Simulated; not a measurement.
# LiF (Fm-3m), small polaron or free hole, part 2 of 2

Question: is an added hole in LiF (Fm-3m) a free carrier or a small polaron? The trial puts it on one F atom. The model is a cell of 128 host atoms; several levels of theory are compared, with their cost.

Plane-wave PAW DFT, PBE0; relaxation of all atoms of a supercell at fixed charge in a uniform background.

So far. Step 2 (Relaxation with the hole, PBE0): Largest moments: 0.47 μB on F20, 0.47 μB on F52 and 0.00 μB on F116. The sizes of the moments in the atoms' spheres add to about 1.0 μB, shared by 2.2 atoms in effect, 98 % of it within 3.2 Å of the largest: the carrier is localised at or next to the trial site. Step 3 (The states that it is compared with): The hole binds F20 and F52 into a pair, 2.83 Å apart without it and 1.99 Å with it.

In doubt: the hybrid run may have settled on a false gap or state (in some of the runs), so the values of those runs are not to be relied on.

**4. States in the gap, PBE0**

Level of this step: plane-wave PAW DFT, PBE0; single point of a supercell at fixed charge in a uniform background.

A single point on the relaxed atoms asks for the levels and how far each is spread.

Input file qp1_M1_trap.hyb/input.yaml:

```yaml
crystal:
  checkpoint: "../qp1_M1_trap.hrelax.run"
  host: checkpoint
total_charge: 1
basis:
  ecutwfc: 420
  xc_grid: 2
hamiltonian:
  xc: pbe0
kpoints:
  mp_grid: { grid: [1, 1, 1] }
magnetization:
  spin_polarized: true
  initial_magnetization: 1
  spin_locking: { lock_magnetization: hard }
scf:
  occupations: { method: fixed }
  max_iter: 100
output:
  forces: true
  charged_corrections:
    epsilon: 2.09
    static_epsilon: 9.47
    defect_position: [0.375, 0.625, 0.375]
  eigenvalues: true
  eigenstates: { localisation: true }
  efg: {}
checkpoint:
  read: "../qp1_M1_trap.hrelax.run"
  write: "../qp1_M1_trap.hyb.run"
  compress: false
  write_wavefunctions: true
  write_every: 100000
```

Launch:

```console
> dft run input.yaml --threads 32 --pin off --max-ram 131891MiB --backend cuda --events-out ev --progress --plain --runs-dir out
```

Numbers of over 12 decimals in the logs are rounded to 6 here.

Log:

```text
[...]
crystal.checkpoint: the structure is that of <dir>, a `relax` run, at its step 13: its result, under pbe0 at a charge of 1 e; 128 atoms read, 1 with a starting moment; crystal.structure_sha256 for this input is
[...]
Crystal: 128 atoms, lattice volume = 1030.265 Å³
Basis set: ecut = 420 eV, 20107 PW (Γ), exchange–correlation on 160×160×160 points (8 copies of the dense FFT grid, shifted against one another)
Bands: 448, of which v1, the nominal top of the filled ones, is band 320 counted from 1 (319 counted from 0)
Symmetry: 1 space group operations
[...]
k-points: 1
[...]
Stability of the state it starts from, as read at its close in the collinear treatment: not read, because the functional holds exact exchange (a hybrid, or Hartree-Fock), whose exchange loop this test does not read (fock_operator); its run was given moments
[...]
Frozen-core exchange: fock
[...]
SCF iter   2: F=-65040.460830 eV  HF=-65040.460830 eV  |Δ(HF+E_count)|=  3.71e-10  Δρ=1.92e-7 (↑1.85e-7 ↓1.92e-7)  dr2=4.98e-10  dr2_m=1.26e-11  M=1.000 μB ∫|m|=1.123 μB sched 1.00e-12)  Hψ=2005
SCF 1 converged in 2 iterations: F = -65040.460830 eV  dr2 = 4.98e-10
[...]
hybrid outer 1: dexx = +8.549e-11 eV, tail = 1.15e-9 eV
[...]
SCF 2 converged in 2 iterations: F = -65040.460830 eV  dr2 = 1.48e-10
[...]
hybrid outer 2: dexx = +9.095e-12 eV, tail = 3.63e-10 eV, first dr2_mag = 3.04e-11 eV (risen), Δε = 1.75e-6 eV (about 4.38e-6 eV left of the loop's levels), ΔF = 1.80e-5 eV/Å (tail 2.60e-4)
[...]
SCF 3 converged in 2 iterations: F = -65040.460830 eV  dr2 = 5.20e-11
[...]
this state was not tested for a lower state beside it, because the functional holds exact exchange (a hybrid, or Hartree-Fock), whose exchange loop this test does not read (fock_operator); [...]
[...]
Magnetization: 1.0000 μB (320.0000 up, 319.0000 down)
Absolute magnetization: 1.1258 μB (∫|ρ↑−ρ↓|, with the PAW one-centre terms)
[...]
Per-site moments (μB) at R_I (Å): [(-1.656015795049256e-6, 0.816543), (-8.415133404837062e-7, 0.823931), (-7.1876137358098075e-6, 0.818955), [... 6 left out ...]
Free energy (F): -65040.460830 eV
[...]
Internal energy: -65040.460830 eV  (E = F + TS)
E sigma→0 (E₀):  -65040.460830 eV
Fermi energy:    -1.005787 (↑ -1.006939, ↓ -1.005787) eV
[...]
--- Forces (eV/Å), atoms counted from 1 ---
  atom   1  Li     0.00069961     0.00259046     0.00075864
  atom   2  F      0.00096942     0.00100115    -0.00092912
  [... 4 atoms left out ...]
  [... 122 more lines of this table ...]
  max |Σ_I F_I| component: 2.49e-5 eV/Å
--- PAW observables at the nuclei: V_zz in 10²¹ V/m², potentials from the cell's mean, atoms counted from 1 ---
  [...]
--- Charged-cell corrections in eV (Makov–Payne, q = +1.000 e, ε = 2.090 of the electrons, 9.470 with the ions) ---
[...]
E_corr1          = +0.985142  (monopole, q²α_M/2εL)
  F Makov-Payne    = n/a  (the rows are of the electrons' constant alone; dft place-levels tells what screens the charge)
[...]
--- Band table (eV) ---
[...]
```

It took 12 s on 1 × NVIDIA GB200 with 32 threads of Arm Neoverse V2, shared host; peak memory 2.5 GiB; 2.4 min of CPU time.

From eigenstates.tsv, first k-point; energies on the run's zero. The participation number counts the atoms that a state is spread over, of 128; bands count from 0.

```
spin  band  energy (eV)  occupation  participation  largest share on  share
down   313       -1.104        1.00           30.9               F42   0.06
down   314       -1.102        1.00           30.7               F36   0.06
down   315       -1.092        1.00           34.8              F106   0.04
down   316       -1.016        1.00           55.5               F72   0.03
down   317       -1.008        1.00           56.8              F104   0.03
down   318       -1.006        1.00           60.3              F104   0.03
down   319        2.096        0.00            2.3               F20   0.46
down   320       11.194        0.00          104.3               F20   0.02
down   321       12.283        0.00           67.3               F20   0.05
down   322       12.303        0.00           52.7               F52   0.05
down   323       12.597        0.00           85.4               F26   0.03
  up   314       -1.106        1.00           30.7               F42   0.06
  up   315       -1.103        1.00           31.0               F36   0.05
  up   316       -1.091        1.00           34.8              F106   0.04
  up   317       -1.014        1.00           56.6               F72   0.03
  up   318       -1.009        1.00           55.8              F104   0.03
  up   319       -1.007        1.00           59.9              F104   0.03
  up   320       11.164        0.00           97.0               F20   0.03
  up   321       12.150        0.00           42.7               F20   0.06
  up   322       12.226        0.00           66.8               F52   0.05
  up   323       12.594        0.00           84.9               F26   0.03
  up   324       12.596        0.00           75.2             Li123   0.03
```

Under PBE0 at the zone centre alone, the highest filled state is spin down, spread over 60 of 128 atoms, and the lowest empty one, 3.10 eV above it, is spin down, spread over 2 of 128 atoms.

The largest moments in the atoms' spheres: F20 0.47, F52 0.47, F84 0.00, F116 0.00, F118 0.00, F18 0.00 μB.

Isotropic hyperfine couplings from the contact spin densities (Fermi contact term with core polarisation, no dipolar part), the largest:

```
atom  isotope  distance from the centre (Å)  contact spin density (e/Å³)  A (MHz)
 F52      19F                          0.42                        0.776    484.1
 F20      19F                          2.41                        0.776    483.8
 F50      19F                          2.88                      -0.0124     -7.8
 F44      19F                          2.88                      -0.0124     -7.8
 F28      19F                          2.88                      -0.0124     -7.7
 F22      19F                          2.88                      -0.0124     -7.7
Li59      7Li                          2.20                      -0.0177     -4.6
Li53      7Li                          2.20                      -0.0177     -4.6
 F84      19F                          2.77                      0.00424      2.6
F116      19F                          5.61                      0.00414      2.6
```

Uncorrected and at zero smearing, the relaxed cell lies 0.69 eV below the carrier in the undistorted cell.

This is not yet the binding energy: the image correction is missing, and with exact exchange at one k-point the spread carrier of the reference is itself shifted by a finite-cell term.

**5. Placing the level against the band edges**

A charged cell interacts with its images and has another zero of potential than the host, so place-levels corrects and aligns it with a run of the defect-free crystal.

Input file levels.hyb.yaml:

```yaml
host:
  run: host.hyb.run
states: [qp1_M1_trap.hyb.run, q0_ideal.hyb.run]
geometry_from:
  qp1_M1_trap.hyb.run: qp1_M1_trap.hrelax.run
  q0_ideal.hyb.run: q0_ideal.hrelax.run
chemical_potentials: {}
```

Launch:

```console
> dft place-levels levels.hyb.yaml -- --threads 32 --pin off --max-ram 131891MiB
```

Log:

```text
(+1/0) 0.629 eV above the valence edge, 11.672 eV under the conduction edge
formation energy of charge +1: -0.629 eV with the Fermi level at the valence edge
formation energy of charge 0: -0.000 eV with the Fermi level at the valence edge
  edges by pbe0, gap 12.301 eV; the host is sampled to repeats of 11.34 Å
  the defect's cells are sampled to repeats of 11.34 Å, like sampling
  charge +1: -65040.2535 eV with its correction of +0.207 eV, at epsilon 9.47, aligned at sites: -0.0101 eV, mean over 47 atomic sites at or beyond 5.67 Å from the defect at [0.3750, 0.6250, 0.3750], with -0.000000 for the charge's moments and without [...]
  charge +1: by its spins about the atoms it stands at 0.250 0.625 0.375, with an rms radius of about 1.6 Å (1.2 0.8 0.8 Å across the planes of the cell's vectors)
  charge 0: +0.000 eV for its dipole among its images, +0.000 omitted
  of the host: a hybrid's levels can ripple along a path where its exchange mesh is coarse, and an extremum then takes the crest, of which none of its warnings tells: converge the edges in the exchange mesh (kpoints.mp_grid)
  of states[0] (qp1_M1_trap.hyb.run): its only k-point is the zone centre, where a defect's energies can be off by tenths of an eV or more: see "From the zone centre to a mesh" in the quickstart; [...]
  of states[1] (q0_ideal.hyb.run): its only k-point is the zone centre, where a defect's energies can be off by tenths of an eV or more: see "From the zone centre to a mesh" in the quickstart
```

The job ended after 0.21 s (32 threads).

Counted from the neutral cell, this state lies 0.63 eV below a free hole at the valence top.

**6. Koopmans check**

With the atoms held, the hole is filled again. If the energy is linear in the filling of the trapped state, its one-particle level equals the difference of the two total energies; the miss tells whether the cure for self-interaction is too weak or too strong.

Input file vertical.hyb.yaml:

```yaml
host:
  run: host.hyb.run
states: [qp1_M1_trap.hyb.run, q0_ideal.hyb.run]
geometry_from:
  qp1_M1_trap.hyb.run: qp1_M1_trap.hrelax.run
  q0_ideal.hyb.run: q0_ideal.hrelax.run
  qp1_M1_trap.hyb.at_q0.run: qp1_M1_trap.hrelax.run
chemical_potentials: {}
epsilon: 2.09
static_epsilon: 9.47
vertical:
  - { from: qp1_M1_trap.hyb.run, to: qp1_M1_trap.hyb.at_q0.run, alignment: { sites: { defect_position: [0.375, 0.625, 0.375] } } }
```

Launch:

```console
> dft place-levels vertical.hyb.yaml -- --threads 32 --pin off --max-ram 131891MiB
```

Log:

```text
[...]
(+1/0) 0.629 eV above the valence edge, 11.672 eV under the conduction edge
formation energy of charge +1: -0.629 eV with the Fermi level at the valence edge
formation energy of charge 0: -0.000 eV with the Fermi level at the valence edge
vertical +1 to 0: -8.253 eV against the conduction edge, +4.048 eV against the valence edge
  from vertical[0].from (qp1_M1_trap.hyb.run) to vertical[0].to (qp1_M1_trap.hyb.at_q0.run): correction +0.568 eV (with +0.026 eV of the moments' energy among images, +0.000 omitted), at epsilon 2.09, the first's at 9.47; [...]
  one-particle level at charge +1: +2.698 eV over the valence edge, correction -0.420 eV
  of that level: its mesh has one k-point along a cell vector, or a list of points, so that it can be tenths of an eV off: output.eigenstates.nscf_kmesh removes part of the error, and two divisions an axis in kpoints.mp_grid remove most of it
  one-particle level at charge 0: +5.343 eV over the valence edge, correction +1.556 eV
[...]
edges by pbe0, gap 12.301 eV; the host is sampled to repeats of 11.34 Å
  the defect's cells are sampled to repeats of 11.34 Å, like sampling
[...]
charge +1: by its potential at epsilon 2.09 it stands at 0.250 0.625 0.375, with an rms radius of about 0.9 Å (0.9 0.0 0.0 Å across the planes of the cell's vectors)
  charge 0: +0.000 eV for its dipole among its images, +0.000 omitted
[...]
of vertical[0].from (qp1_M1_trap.hyb.run): its only k-point is the zone centre, where a defect's energies can be off by tenths of an eV or more: see "From the zone centre to a mesh" in the quickstart; [...]
  of vertical[0].to (qp1_M1_trap.hyb.at_q0.run): its only k-point is the zone centre, where a defect's energies can be off by tenths of an eV or more: see "From the zone centre to a mesh" in the quickstart; [...]
```

Elapsed: 0.41 s, on 32 threads.

For the trial state:

```
vertical level from total energies (eV)  its correction (eV)  one-particle level at charge +1 (eV)  at charge 0 (eV)
                                   4.05                 0.57                                  2.70              5.34
```

All above the valence top and corrected for the images. The level at charge +1 misses the vertical level by 1.35 eV.

**7. Relaxing again with PBEsol**

As a control, the same structure relaxes without exact exchange or U. The start is the structure of PBE0.

Input file qp1_M1_trap.semirelax/input.yaml:

```yaml
crystal:
  checkpoint: "../qp1_M1_trap.hrelax.run"
  host: checkpoint
total_charge: 1
basis:
  ecutwfc: 420
  xc_grid: 2
hamiltonian:
  xc: pbesol
kpoints:
  mp_grid: { grid: [1, 1, 1] }
magnetization:
  spin_polarized: true
  initial_magnetization: 1
  spin_locking: { lock_magnetization: hard }
scf:
  occupations: { method: fermi_dirac, width: 0.01 }
  max_iter: 100
output:
  forces: true
  charged_corrections:
    epsilon: 2.09
    static_epsilon: 9.47
    defect_position: [0.375, 0.625, 0.375]
relax:
  f_tol: 0.02
  max_steps: 60
  escape_saddle: false
checkpoint:
  read: "../qp1_M1_trap.hrelax.run"
  write: "../qp1_M1_trap.semirelax.run"
  compress: false
  write_wavefunctions: true
  write_every: 100000
```

Launch:

```console
> dft run input.yaml --threads 32 --pin off --max-ram 131891MiB --backend cuda --events-out ev --progress --plain --runs-dir out
```

It took 5.4 s on 1 × NVIDIA GB200 with 32 threads; peak memory 1.8 GiB; 23 s of CPU time.

The relaxation took 6 steps and gained 0.74 eV.

From the single point at the end of this step. The sizes of the moments in the atoms' spheres add to about 1.0 μB, shared by more than 30 atoms in effect: the carrier has spread out.

No level is given here: the program refused to align this charged cell with the host.

**8. All levels of theory side by side**

```
level of theory    atoms  gap (eV)  atoms that share the moment  localised  energy against the free hole (eV)  Koopmans miss (eV)  time for the trial state
         PBE0 †  relaxed     12.30                          2.2        yes                              -0.63               -1.35                   2.1 min
         PBEsol  relaxed         -                 more than 30         no                                  -                   -                     8.6 s
```

† Here the hybrid relaxation or its single point carries a warning about the state that it reached (a narrow gap in its semilocal warm-up or between frontier levels), so a lower state with the carrier may exist.

**9. Summary of results**

| Quantity | Value |
| --- | --- |
| carrier localised (PBEsol) | no |
| state found, lowest state in doubt (PBE0) | localised |

What this shows: With PBE0 the hole is localised, shared by F20 and F52, and lies 0.63 eV below the free carrier: a stable small polaron at this level. The hybrid relaxation or its single point carries a warning about the state that it reached (a narrow gap in its semilocal warm-up or between frontier levels), so a lower state with the carrier may exist; the numbers describe the state found. The hole binds F20 and F52 into a pair, 2.83 Å apart without it and 1.99 Å with it (PBE0). The answer hangs on the method: localised after relaxing with PBE0, spread with PBEsol. Semilocal functionals favour spread carriers, so their answer alone decides nothing. PBE0, the one setting checked, misses the Koopmans condition by 1.35 eV, in the direction of too weak a cure for self-interaction, so trapping is likely understated there. A relaxation step took 8.7 s with PBE0 and 0.9 s with PBEsol. The point with the carrier in the undistorted cell ran without the search for lower states. One trial site was relaxed, so another site or form can lie lower. Keep in mind: sampling at the zone centre alone can move energies of charged and open-shell states by tenths of an eV or more in cells of this size.

[Logs are printed without paths, hosts, clocks, repeated set-up lines and the standing remarks that a program may print on its own settings, such as how far it seeks lower states.]

[Hosts, paths, dates, database ids (printed as entryN), source tags and the programs' standing remarks are cut or masked in the printed files.]

[For some hosts the program warned that the k-mesh of the response run may be too coarse for force constants and the static dielectric constant; such warnings are not shown here.]
